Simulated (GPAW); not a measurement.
# Cl K-edge XANES of KClO3 (R3m)

Aim: the near-edge shape at the Cl K edge of KClO3 (R3m), and what the core hole does to it.

Calculated with GPAW 26.7.0; X-ray absorption from dipole matrix elements to empty bands, plane-wave PAW LDA.

Report form: the programs' logs are mostly left out.

## Step 1: The structure

Symmetry: R3m, No. 160, trigonal system. Conventional cell: a = 5.824 Å, b = 5.824 Å, c = 9.105 Å, α = 90.00°, β = 90.00°, γ = 120.00°. K has 9 O at 2.92 to 3.06 Å nearest. Nearest to Cl lie 3 O at 1.51 Å. O has 1 Cl at 1.51 Å and 3 K at 2.92 to 3.06 Å nearest. Farther neighbours and most contacts between anions are not listed.

## Step 2: Ground state of the crystal

A plain self-consistent run shows whether there is a gap, which decides the set-up of the core-hole run.

Contents of scf.py:

```python
import numpy as np
from ase import Atoms
from ase.parallel import parprint, paropen
from gpaw import GPAW, PW, FermiDirac, Mixer, MixerDif, setup_paths
from gpaw.test import gen
setup_paths.insert(0, '.')
gen('Cl', name='nch1s', xcname='LDA', corehole=(1, 0, 0), write_xml=True)
from gpaw.mpi import world
world.barrier()

atoms = Atoms('KClO3',
    cell=[[2.9120082, 1.68124872, 3.0349034],
     [-2.9120082, 1.68124872, 3.0349034],
     [0, -3.36249744, 3.0349034]],
    scaled_positions=[[0.981463, 0.981463, 0.981463],
     [0.489136, 0.489136, 0.489136],
     [0.412752, 0.412752, 0.828861],
     [0.412752, 0.828861, 0.412752],
     [0.828861, 0.412752, 0.412752]],
    pbc=True)
atoms.calc = calc = GPAW(legacy_gpaw=True, mode=PW(500), xc='LDA', setups={1: 'nch1s'},
    kpts={'size': (6, 6, 6), 'gamma': True}, occupations=FermiDirac(0.05),
    charge=0, mixer=Mixer(0.1, 5, 50), maxiter=150,
    convergence={'density': 0.0001}, txt='scf.txt')
energy = atoms.get_potential_energy() + calc.get_reference_energy()
ef = calc.get_fermi_level()
out = dict(energy=energy, fermi=ef, forces=atoms.get_forces().tolist())
parprint(f'all-electron energy {energy:.4f} eV, Fermi level {ef:.4f} eV')
ev = np.array([[calc.get_eigenvalues(k, s) for k in range(len(calc.get_ibz_k_points()))] for s in range(calc.get_number_of_spins())])
out['homo'], out['lumo'], out['counts'] = ev[ev < ef].max(), ev[ev > ef].min(), sorted(set((ev < ef).sum((0, 2)).tolist()))
out['filled'] = (ev[:, 0] < ef).sum(1).tolist()
import json
with paropen('out.json', 'w') as f:
    json.dump(out, f)
```

On the command line:

```
OMP_NUM_THREADS=1 mpirun -n 4 gpaw python scf.py
```

Run time: 13 s. Hardware: 4 MPI ranks of Arm Neoverse V2, shared host; peak memory 0.2 GiB.

The mesh shows a gap of 5.04 eV, so the hole is first treated in a charged cell, without the excited electron.

## Step 3: Spectrum without a core hole, Cl atom 2

This cheap baseline ignores the attraction of the hole: it shows the absorber's empty states as they are in the ground state. The data set with a hole of occupation 0 only carries the core orbital.

The absorber has 3 O at 1.51 Å (pyramidal, site symmetry 3m).

Contents of xas.py:

```python
import numpy as np
from ase import Atoms
from ase.parallel import parprint, paropen
from gpaw import GPAW, PW, FermiDirac, Mixer, MixerDif, setup_paths
from gpaw.test import gen
setup_paths.insert(0, '.')
gen('Cl', name='nch1s', xcname='LDA', corehole=(1, 0, 0), write_xml=True)
from gpaw.mpi import world
world.barrier()

atoms = Atoms('KClO3',
    cell=[[2.9120082, 1.68124872, 3.0349034],
     [-2.9120082, 1.68124872, 3.0349034],
     [0, -3.36249744, 3.0349034]],
    scaled_positions=[[0.981463, 0.981463, 0.981463],
     [0.489136, 0.489136, 0.489136],
     [0.412752, 0.412752, 0.828861],
     [0.412752, 0.828861, 0.412752],
     [0.828861, 0.412752, 0.412752]],
    pbc=True)
atoms.calc = calc = GPAW(legacy_gpaw=True, mode=PW(500), xc='LDA', setups={1: 'nch1s'},
    kpts={'size': (6, 6, 6), 'gamma': True}, occupations=FermiDirac(0.02),
    charge=0, mixer=Mixer(0.1, 5, 50), maxiter=150,
    convergence={'density': 0.0001}, txt='scf.txt')
energy = atoms.get_potential_energy() + calc.get_reference_energy()
ef = calc.get_fermi_level()
out = dict(energy=energy, fermi=ef, forces=atoms.get_forces().tolist())
parprint(f'all-electron energy {energy:.4f} eV, Fermi level {ef:.4f} eV')
ev = np.array([[calc.get_eigenvalues(k, s) for k in range(len(calc.get_ibz_k_points()))] for s in range(calc.get_number_of_spins())])
out['homo'], out['lumo'], out['counts'] = ev[ev < ef].max(), ev[ev > ef].min(), sorted(set((ev < ef).sum((0, 2)).tolist()))
out['filled'] = (ev[:, 0] < ef).sum(1).tolist()

from ase.units import Ha
from gpaw.xas import dipole_matrix_elements
nb = int(calc.get_number_of_electrons() / 2) + 56
top, nb = nb, nb + 8 + nb // 12
nscf = calc.fixed_density(kpts={'size': (5, 5, 5), 'gamma': True}, nbands=nb,
    convergence={'bands': top, 'eigenstates': 1e-5}, maxiter=60, txt='nscf.txt')
cell = atoms.cell.array
ops = [cell.T @ U.T @ np.linalg.inv(cell.T) for U in nscf.wfs.kd.symmetry.op_scc]
filled = [17]  # bands filled in the ground state, by spin
E = np.arange(-25, 34, 0.1)
fwhm = np.interp(E, [4, 25], [0.9, 3.5])
Y, X, zero, highest = 0, 0, 1e9, 1e9
for spin in range(nscf.get_number_of_spins()):
    wfs = nscf.wfs
    A = dipole_matrix_elements(wfs.setups[1])
    eps = np.zeros((wfs.kd.nibzkpts, nb))
    d = np.zeros((3, A.shape[1], wfs.kd.nibzkpts, nb), complex)
    for kpt in wfs.kpt_u:
        if kpt.s == spin and 1 in kpt.P_ani:
            eps[kpt.k] = kpt.eps_n * Ha
            d[:, :, kpt.k] = (kpt.weight * wfs.nspins / 2) ** 0.5 * np.inner(A, kpt.P_ani[1])
    world.sum(eps)
    world.sum(d)
    T = np.einsum('amkn,bmkn->abkn', d, d.conj()).real
    T = sum(np.einsum('ai,ijkn,bj->abkn', R, T, R) for R in ops) / len(ops)
    empty = np.ones_like(eps, bool) & (np.arange(nb) >= filled[spin])
    zero, highest = min(zero, eps[empty].min()), min(highest, eps[:, top - 1].min())
    lines = [(eps, T, empty)] if spin == 0 else lines + [(eps, T, empty)]
for eps, T, empty in lines:
    f = np.einsum('aakn->akn', T).reshape(3, -1)
    x = eps.ravel() - zero
    w = np.interp(x, E, fwhm) / 2.35482
    g = np.exp(-0.5 * ((E[:, None] - x) / w) ** 2) / (w * (2 * np.pi) ** 0.5)
    Y = Y + (f * empty.ravel()) @ g.T
    X = X + (f * ~empty.ravel()) @ g.T
out.update(E=E.round(2).tolist(), xas=Y.tolist(), xes=X.tolist(), zero=zero, valid=highest - zero, nk=len(eps), nb=nb)
for i in range(0, len(E), 10):
    parprint(f'{E[i]:7.2f}', *(f'{v:10.3e}' for v in Y[:, i]))
import json
with paropen('out.json', 'w') as f:
    json.dump(out, f)
```

On the command line:

```
OMP_NUM_THREADS=1 mpirun -n 4 gpaw python xas.py
```

Elapsed: 34 s, on 4 MPI ranks; peak memory 0.28 GiB.

The Cl K spectrum, Cl atom 2, no core hole (energy from the lowest empty level; intensity scaled to a mean of 1 over the first 20 eV; polarised curves are means over the symmetry-equivalent atoms):

| E (eV) | isotropic | ε ⊥ c | ε ∥ c |
| --- | --- | --- | --- |
| -2.0 | 0.00 | 0.00 | 0.00 |
| -1.0 | 0.02 | 0.03 | 0.00 |
| 0.0 | 2.60 | 3.72 | 0.36 |
| 1.0 | 4.60 | 5.73 | 2.34 |
| 2.0 | 2.32 | 1.19 | 4.57 |
| 3.0 | 0.29 | 0.25 | 0.35 |
| 4.0 | 0.56 | 0.55 | 0.57 |
| 5.0 | 0.63 | 0.71 | 0.47 |
| 6.0 | 0.21 | 0.23 | 0.18 |
| 7.0 | 0.29 | 0.31 | 0.25 |
| 8.0 | 0.41 | 0.47 | 0.27 |
| 9.0 | 0.88 | 1.10 | 0.45 |
| 10.0 | 1.05 | 1.13 | 0.89 |
| 11.0 | 0.99 | 1.00 | 0.96 |
| 12.0 | 0.89 | 1.00 | 0.69 |
| 13.0 | 0.75 | 0.84 | 0.59 |
| 14.0 | 0.63 | 0.73 | 0.43 |
| 15.0 | 0.54 | 0.66 | 0.30 |
| 16.0 | 0.56 | 0.68 | 0.31 |
| 17.0 | 0.66 | 0.79 | 0.41 |
| 18.0 | 0.74 | 0.87 | 0.49 |
| 19.0 | 0.74 | 0.86 | 0.49 |
| 20.0 | 0.65 | 0.75 | 0.47 |
| 21.0 | 0.56 | 0.60 | 0.46 |
| 22.0 | 0.49 | 0.50 | 0.46 |
| 23.0 | 0.44 | 0.43 | 0.46 |
| 24.0 | 0.40 | 0.37 | 0.46 |
| 25.0 | 0.37 | 0.33 | 0.46 |
| 26.0 | 0.36 | 0.31 | 0.47 |
| 27.0 | 0.36 | 0.31 | 0.47 |
| 28.0 | 0.36 | 0.30 | 0.48 |
| 29.0 | 0.36 | 0.28 | 0.52 |
| 30.0 | 0.38 | 0.27 | 0.59 |
| 31.0 | 0.42 | 0.30 | 0.66 |

Main maxima below 24 eV (height): 0.6 eV (4.95), 4.7 eV (0.72), 9.7 eV (1.07) and 18.4 eV (0.75). A K edge sees empty p states on the absorber.

The same matrix elements for filled bands give the Cl K emission of Cl atom 2 (ground-state approximation; energy from the lowest empty level, largest value 1):

| E (eV) | emission |
| --- | --- |
| -24.00 | 0.37 |
| -23.25 | 0.08 |
| -22.50 | 0.00 |
| -21.75 | 0.00 |
| -21.00 | 0.00 |
| -20.25 | 0.00 |
| -19.50 | 0.00 |
| -18.75 | 0.00 |
| -18.00 | 0.00 |
| -17.25 | 0.00 |
| -16.50 | 0.01 |
| -15.75 | 0.04 |
| -15.00 | 0.01 |
| -14.25 | 0.00 |
| -13.50 | 0.00 |
| -12.75 | 0.10 |
| -12.00 | 0.83 |
| -11.25 | 0.65 |
| -10.50 | 0.03 |
| -9.75 | 0.00 |
| -9.00 | 0.00 |
| -8.25 | 0.00 |
| -7.50 | 0.00 |
| -6.75 | 0.01 |
| -6.00 | 0.07 |
| -5.25 | 0.14 |
| -4.50 | 0.01 |
| -3.75 | 0.00 |
| -3.00 | 0.00 |
| -2.25 | 0.00 |
| -1.50 | 0.00 |
| -0.75 | 0.00 |
| 0.00 | 0.00 |
| 0.75 | 0.00 |
| 1.50 | 0.00 |
| 2.25 | 0.00 |
| 3.00 | 0.00 |

Emission maxima: -24.0 eV (0.37), -11.6 eV (1.00) and -5.4 eV (0.16).

## Step 4: Supercell without a hole, the energy reference

The photon energy needs a difference of total energies, so the cell and mesh of the coming hole run are first run without a hole.

Changes to scf.py since step 2:

```diff
@@ -10,14 +10,29 @@
 
-atoms = Atoms('KClO3',
-    cell=[[2.9120082, 1.68124872, 3.0349034],
-     [-2.9120082, 1.68124872, 3.0349034],
-     [0, -3.36249744, 3.0349034]],
+atoms = Atoms('K4Cl4O12',
+    cell=[[-5.8240164, -3.36249744, 3.0349034],
+     [5.8240164, -3.36249744, 3.0349034],
+     [0, 6.72499487, 3.0349034]],
     scaled_positions=[[0.981463, 0.981463, 0.981463],
+     [0.481463, 0.481463, 0.981463],
+     [0.481463, 0.981463, 0.481463],
+     [0.981463, 0.481463, 0.481463],
      [0.489136, 0.489136, 0.489136],
-     [0.412752, 0.412752, 0.828861],
-     [0.412752, 0.828861, 0.412752],
-     [0.828861, 0.412752, 0.412752]],
+     [0.989136, 0.989136, 0.489136],
+     [0.989136, 0.489136, 0.989136],
+     [0.489136, 0.989136, 0.989136],
+     [0.6208065, 0.6208065, 0.412752],
+     [0.1208065, 0.1208065, 0.412752],
+     [0.1208065, 0.6208065, 0.912752],
+     [0.6208065, 0.1208065, 0.912752],
+     [0.6208065, 0.412752, 0.6208065],
+     [0.1208065, 0.912752, 0.6208065],
+     [0.1208065, 0.412752, 0.1208065],
+     [0.6208065, 0.912752, 0.1208065],
+     [0.412752, 0.6208065, 0.6208065],
+     [0.912752, 0.1208065, 0.6208065],
+     [0.912752, 0.6208065, 0.1208065],
+     [0.412752, 0.1208065, 0.1208065]],
     pbc=True)
-atoms.calc = calc = GPAW(legacy_gpaw=True, mode=PW(500), xc='LDA', setups={1: 'nch1s'},
-    kpts={'size': (6, 6, 6), 'gamma': True}, occupations=FermiDirac(0.05),
+atoms.calc = calc = GPAW(legacy_gpaw=True, mode=PW(500), xc='LDA', setups={4: 'nch1s'},
+    kpts={'size': (3, 3, 3), 'gamma': True}, occupations=FermiDirac(0.02),
     charge=0, mixer=Mixer(0.1, 5, 50), maxiter=150,
```

On the command line:

```
OMP_NUM_THREADS=1 mpirun -n 4 gpaw python scf.py
```

Wall time 50 s (4 MPI ranks); peak memory 0.32 GiB; 3.3 min of CPU time.

Reference energy: -139869.327 eV with the cores included.

## Step 5: Spectrum with FCH, Cl atom 2

The holes are 7.4 Å apart. In GPAW the data set carries the hole's charge, so charge=0 means a charged cell and charge=-1 a neutral one. The excited electron is left out and a uniform background balances the charge. After the field has converged, empty bands are computed with the density fixed and the dipole matrix elements are summed.

Changes to xas.py since step 3:

```diff
@@ -6,3 +6,3 @@
 setup_paths.insert(0, '.')
-gen('Cl', name='nch1s', xcname='LDA', corehole=(1, 0, 0), write_xml=True)
+gen('Cl', name='fch1s', xcname='LDA', corehole=(1, 0, 1), write_xml=True)
 from gpaw.mpi import world
@@ -10,14 +10,29 @@
 
-atoms = Atoms('KClO3',
-    cell=[[2.9120082, 1.68124872, 3.0349034],
-     [-2.9120082, 1.68124872, 3.0349034],
-     [0, -3.36249744, 3.0349034]],
+atoms = Atoms('K4Cl4O12',
+    cell=[[-5.8240164, -3.36249744, 3.0349034],
+     [5.8240164, -3.36249744, 3.0349034],
+     [0, 6.72499487, 3.0349034]],
     scaled_positions=[[0.981463, 0.981463, 0.981463],
+     [0.481463, 0.481463, 0.981463],
+     [0.481463, 0.981463, 0.481463],
+     [0.981463, 0.481463, 0.481463],
      [0.489136, 0.489136, 0.489136],
-     [0.412752, 0.412752, 0.828861],
-     [0.412752, 0.828861, 0.412752],
-     [0.828861, 0.412752, 0.412752]],
+     [0.989136, 0.989136, 0.489136],
+     [0.989136, 0.489136, 0.989136],
+     [0.489136, 0.989136, 0.989136],
+     [0.6208065, 0.6208065, 0.412752],
+     [0.1208065, 0.1208065, 0.412752],
+     [0.1208065, 0.6208065, 0.912752],
+     [0.6208065, 0.1208065, 0.912752],
+     [0.6208065, 0.412752, 0.6208065],
+     [0.1208065, 0.912752, 0.6208065],
+     [0.1208065, 0.412752, 0.1208065],
+     [0.6208065, 0.912752, 0.1208065],
+     [0.412752, 0.6208065, 0.6208065],
+     [0.912752, 0.1208065, 0.6208065],
+     [0.912752, 0.6208065, 0.1208065],
+     [0.412752, 0.1208065, 0.1208065]],
     pbc=True)
-atoms.calc = calc = GPAW(legacy_gpaw=True, mode=PW(500), xc='LDA', setups={1: 'nch1s'},
-    kpts={'size': (6, 6, 6), 'gamma': True}, occupations=FermiDirac(0.02),
+atoms.calc = calc = GPAW(legacy_gpaw=True, mode=PW(500), xc='LDA', setups={4: 'fch1s'},
+    kpts={'size': (3, 3, 3), 'gamma': True}, occupations=FermiDirac(0.02),
     charge=0, mixer=Mixer(0.1, 5, 50), maxiter=150,
@@ -34,5 +49,5 @@
 from gpaw.xas import dipole_matrix_elements
-nb = int(calc.get_number_of_electrons() / 2) + 56
+nb = int(calc.get_number_of_electrons() / 2) + 214
 top, nb = nb, nb + 8 + nb // 12
-nscf = calc.fixed_density(kpts={'size': (5, 5, 5), 'gamma': True}, nbands=nb,
+nscf = calc.fixed_density(kpts={'size': (3, 3, 3), 'gamma': True}, nbands=nb,
     convergence={'bands': top, 'eigenstates': 1e-5}, maxiter=60, txt='nscf.txt')
@@ -40,4 +55,4 @@
 ops = [cell.T @ U.T @ np.linalg.inv(cell.T) for U in nscf.wfs.kd.symmetry.op_scc]
-filled = [17]  # bands filled in the ground state, by spin
-E = np.arange(-25, 34, 0.1)
+filled = [68]  # bands filled in the ground state, by spin
+E = np.arange(-6, 34, 0.1)
 fwhm = np.interp(E, [4, 25], [0.9, 3.5])
@@ -46,3 +61,3 @@
     wfs = nscf.wfs
-    A = dipole_matrix_elements(wfs.setups[1])
+    A = dipole_matrix_elements(wfs.setups[4])
     eps = np.zeros((wfs.kd.nibzkpts, nb))
@@ -50,5 +65,5 @@
     for kpt in wfs.kpt_u:
-        if kpt.s == spin and 1 in kpt.P_ani:
+        if kpt.s == spin and 4 in kpt.P_ani:
             eps[kpt.k] = kpt.eps_n * Ha
-            d[:, :, kpt.k] = (kpt.weight * wfs.nspins / 2) ** 0.5 * np.inner(A, kpt.P_ani[1])
+            d[:, :, kpt.k] = (kpt.weight * wfs.nspins / 2) ** 0.5 * np.inner(A, kpt.P_ani[4])
     world.sum(eps)
```

On the command line:

```
OMP_NUM_THREADS=1 mpirun -n 4 gpaw python xas.py
```

Elapsed: 5.3 min, on 4 MPI ranks; peak memory 0.55 GiB.

The Cl K spectrum, Cl atom 2, full core hole (charged cell) (energy from the lowest empty level; intensity scaled to a mean of 1 over the first 20 eV; polarised curves are means over the symmetry-equivalent atoms):

| E (eV) | isotropic | ε ⊥ c | ε ∥ c |
| --- | --- | --- | --- |
| -2.0 | 0.00 | 0.00 | 0.00 |
| -1.5 | 0.00 | 0.00 | 0.00 |
| -1.0 | 0.26 | 0.40 | 0.00 |
| -0.5 | 4.07 | 6.07 | 0.07 |
| 0.0 | 11.86 | 16.92 | 1.74 |
| 0.5 | 8.58 | 8.60 | 8.52 |
| 1.0 | 3.06 | 0.80 | 7.59 |
| 1.5 | 0.42 | 0.01 | 1.22 |
| 2.0 | 0.01 | 0.00 | 0.04 |
| 2.5 | 0.00 | 0.00 | 0.00 |
| 3.0 | 0.03 | 0.01 | 0.06 |
| 3.5 | 0.18 | 0.10 | 0.34 |
| 4.0 | 0.31 | 0.24 | 0.45 |
| 4.5 | 0.28 | 0.31 | 0.21 |
| 5.0 | 0.23 | 0.27 | 0.14 |
| 5.5 | 0.23 | 0.27 | 0.17 |
| 6.0 | 0.27 | 0.29 | 0.23 |
| 6.5 | 0.36 | 0.39 | 0.30 |
| 7.0 | 0.48 | 0.58 | 0.28 |
| 7.5 | 0.51 | 0.66 | 0.22 |
| 8.0 | 0.44 | 0.56 | 0.20 |
| 8.5 | 0.35 | 0.43 | 0.18 |
| 9.0 | 0.36 | 0.44 | 0.19 |
| 9.5 | 0.45 | 0.55 | 0.24 |
| 10.0 | 0.55 | 0.66 | 0.33 |
| 10.5 | 0.73 | 0.87 | 0.46 |
| 11.0 | 1.06 | 1.27 | 0.65 |
| 11.5 | 1.45 | 1.71 | 0.92 |
| 12.0 | 1.69 | 1.92 | 1.22 |
| 12.5 | 1.66 | 1.78 | 1.41 |
| 13.0 | 1.43 | 1.47 | 1.36 |
| 13.5 | 1.18 | 1.21 | 1.12 |
| 14.0 | 0.99 | 1.06 | 0.84 |
| 14.5 | 0.85 | 0.95 | 0.64 |
| 15.0 | 0.76 | 0.87 | 0.54 |
| 15.5 | 0.72 | 0.83 | 0.50 |
| 16.0 | 0.70 | 0.81 | 0.48 |
| 16.5 | 0.68 | 0.80 | 0.44 |
| 17.0 | 0.66 | 0.79 | 0.39 |
| 17.5 | 0.63 | 0.77 | 0.35 |
| 18.0 | 0.61 | 0.74 | 0.33 |
| 18.5 | 0.58 | 0.71 | 0.34 |
| 19.0 | 0.56 | 0.66 | 0.37 |
| 19.5 | 0.54 | 0.59 | 0.42 |
| 20.0 | 0.51 | 0.52 | 0.47 |
| 20.5 | 0.48 | 0.45 | 0.52 |
| 21.0 | 0.44 | 0.39 | 0.55 |
| 21.5 | 0.41 | 0.34 | 0.57 |
| 22.0 | 0.39 | 0.30 | 0.58 |
| 22.5 | 0.38 | 0.27 | 0.59 |
| 23.0 | 0.37 | 0.26 | 0.60 |
| 23.5 | 0.38 | 0.26 | 0.61 |
| 24.0 | 0.38 | 0.27 | 0.62 |
| 24.5 | 0.39 | 0.28 | 0.62 |
| 25.0 | 0.40 | 0.29 | 0.63 |
| 25.5 | 0.42 | 0.31 | 0.63 |
| 26.0 | 0.43 | 0.33 | 0.63 |
| 26.5 | 0.44 | 0.34 | 0.64 |
| 27.0 | 0.46 | 0.36 | 0.65 |
| 27.5 | 0.47 | 0.37 | 0.65 |
| 28.0 | 0.48 | 0.38 | 0.66 |
| 28.5 | 0.48 | 0.39 | 0.66 |
| 29.0 | 0.48 | 0.40 | 0.66 |
| 29.5 | 0.49 | 0.40 | 0.65 |
| 30.0 | 0.49 | 0.41 | 0.66 |
| 30.5 | 0.49 | 0.41 | 0.66 |
| 31.0 | 0.50 | 0.41 | 0.68 |
| 31.5 | 0.50 | 0.40 | 0.70 |
| 32.0 | 0.51 | 0.40 | 0.73 |

Main maxima below 24 eV (height): 0.1 eV (12.20) and 12.2 eV (1.71). 

The hole costs E(hole) − E(ground) = 2830.12 eV, and the lowest empty level of the hole cell on the spectrum's mesh lies at 2.58 eV, which puts the zero at 2832.70 eV. One term is added: -17.80 eV, since the hole is spin-paired here and a spin-polarised one costs that much less in the free atom (computed apart). The photon energy is then 2814.90 eV. The functional and the charged cell's background leave an error in such absolute values: in the free atom LDA prices this hole 9.7 eV below PBE (computed apart), and PBE is itself good to a few eV.

## Step 6: Reference energy of the supercell

The cutoff changes for the next run, so it gets a reference energy of its own.

Changes to scf.py since step 4:

```diff
@@ -35,3 +35,3 @@
     pbc=True)
-atoms.calc = calc = GPAW(legacy_gpaw=True, mode=PW(500), xc='LDA', setups={4: 'nch1s'},
+atoms.calc = calc = GPAW(legacy_gpaw=True, mode=PW(120), xc='LDA', setups={4: 'nch1s'},
     kpts={'size': (3, 3, 3), 'gamma': True}, occupations=FermiDirac(0.02),
```

On the command line:

```
OMP_NUM_THREADS=1 mpirun -n 4 gpaw python scf.py
```

Elapsed: 12 s, on 4 MPI ranks; peak memory 0.2 GiB.

The run finished; it serves as a test, and its numbers are not taken as the result.

(Continued in part 2 of 2.)

[Logs are printed without paths, hosts, clocks, repeated set-up lines and the standing remarks that a program may print on its own settings, such as how far it seeks lower states.]

[Hosts, paths, dates, database ids (printed as entryN), source tags and the programs' standing remarks are cut or masked in the printed files.]

[Lists of maxima count a maximum above −3 eV only where it reaches 4 % of the highest in the window and stands out from its surroundings by 2 % of it (1.5 % where it reaches 55 %); shoulders and weaker maxima are passed over, and of the rest the first, up to two pre-edge ones and the few strongest are named.]
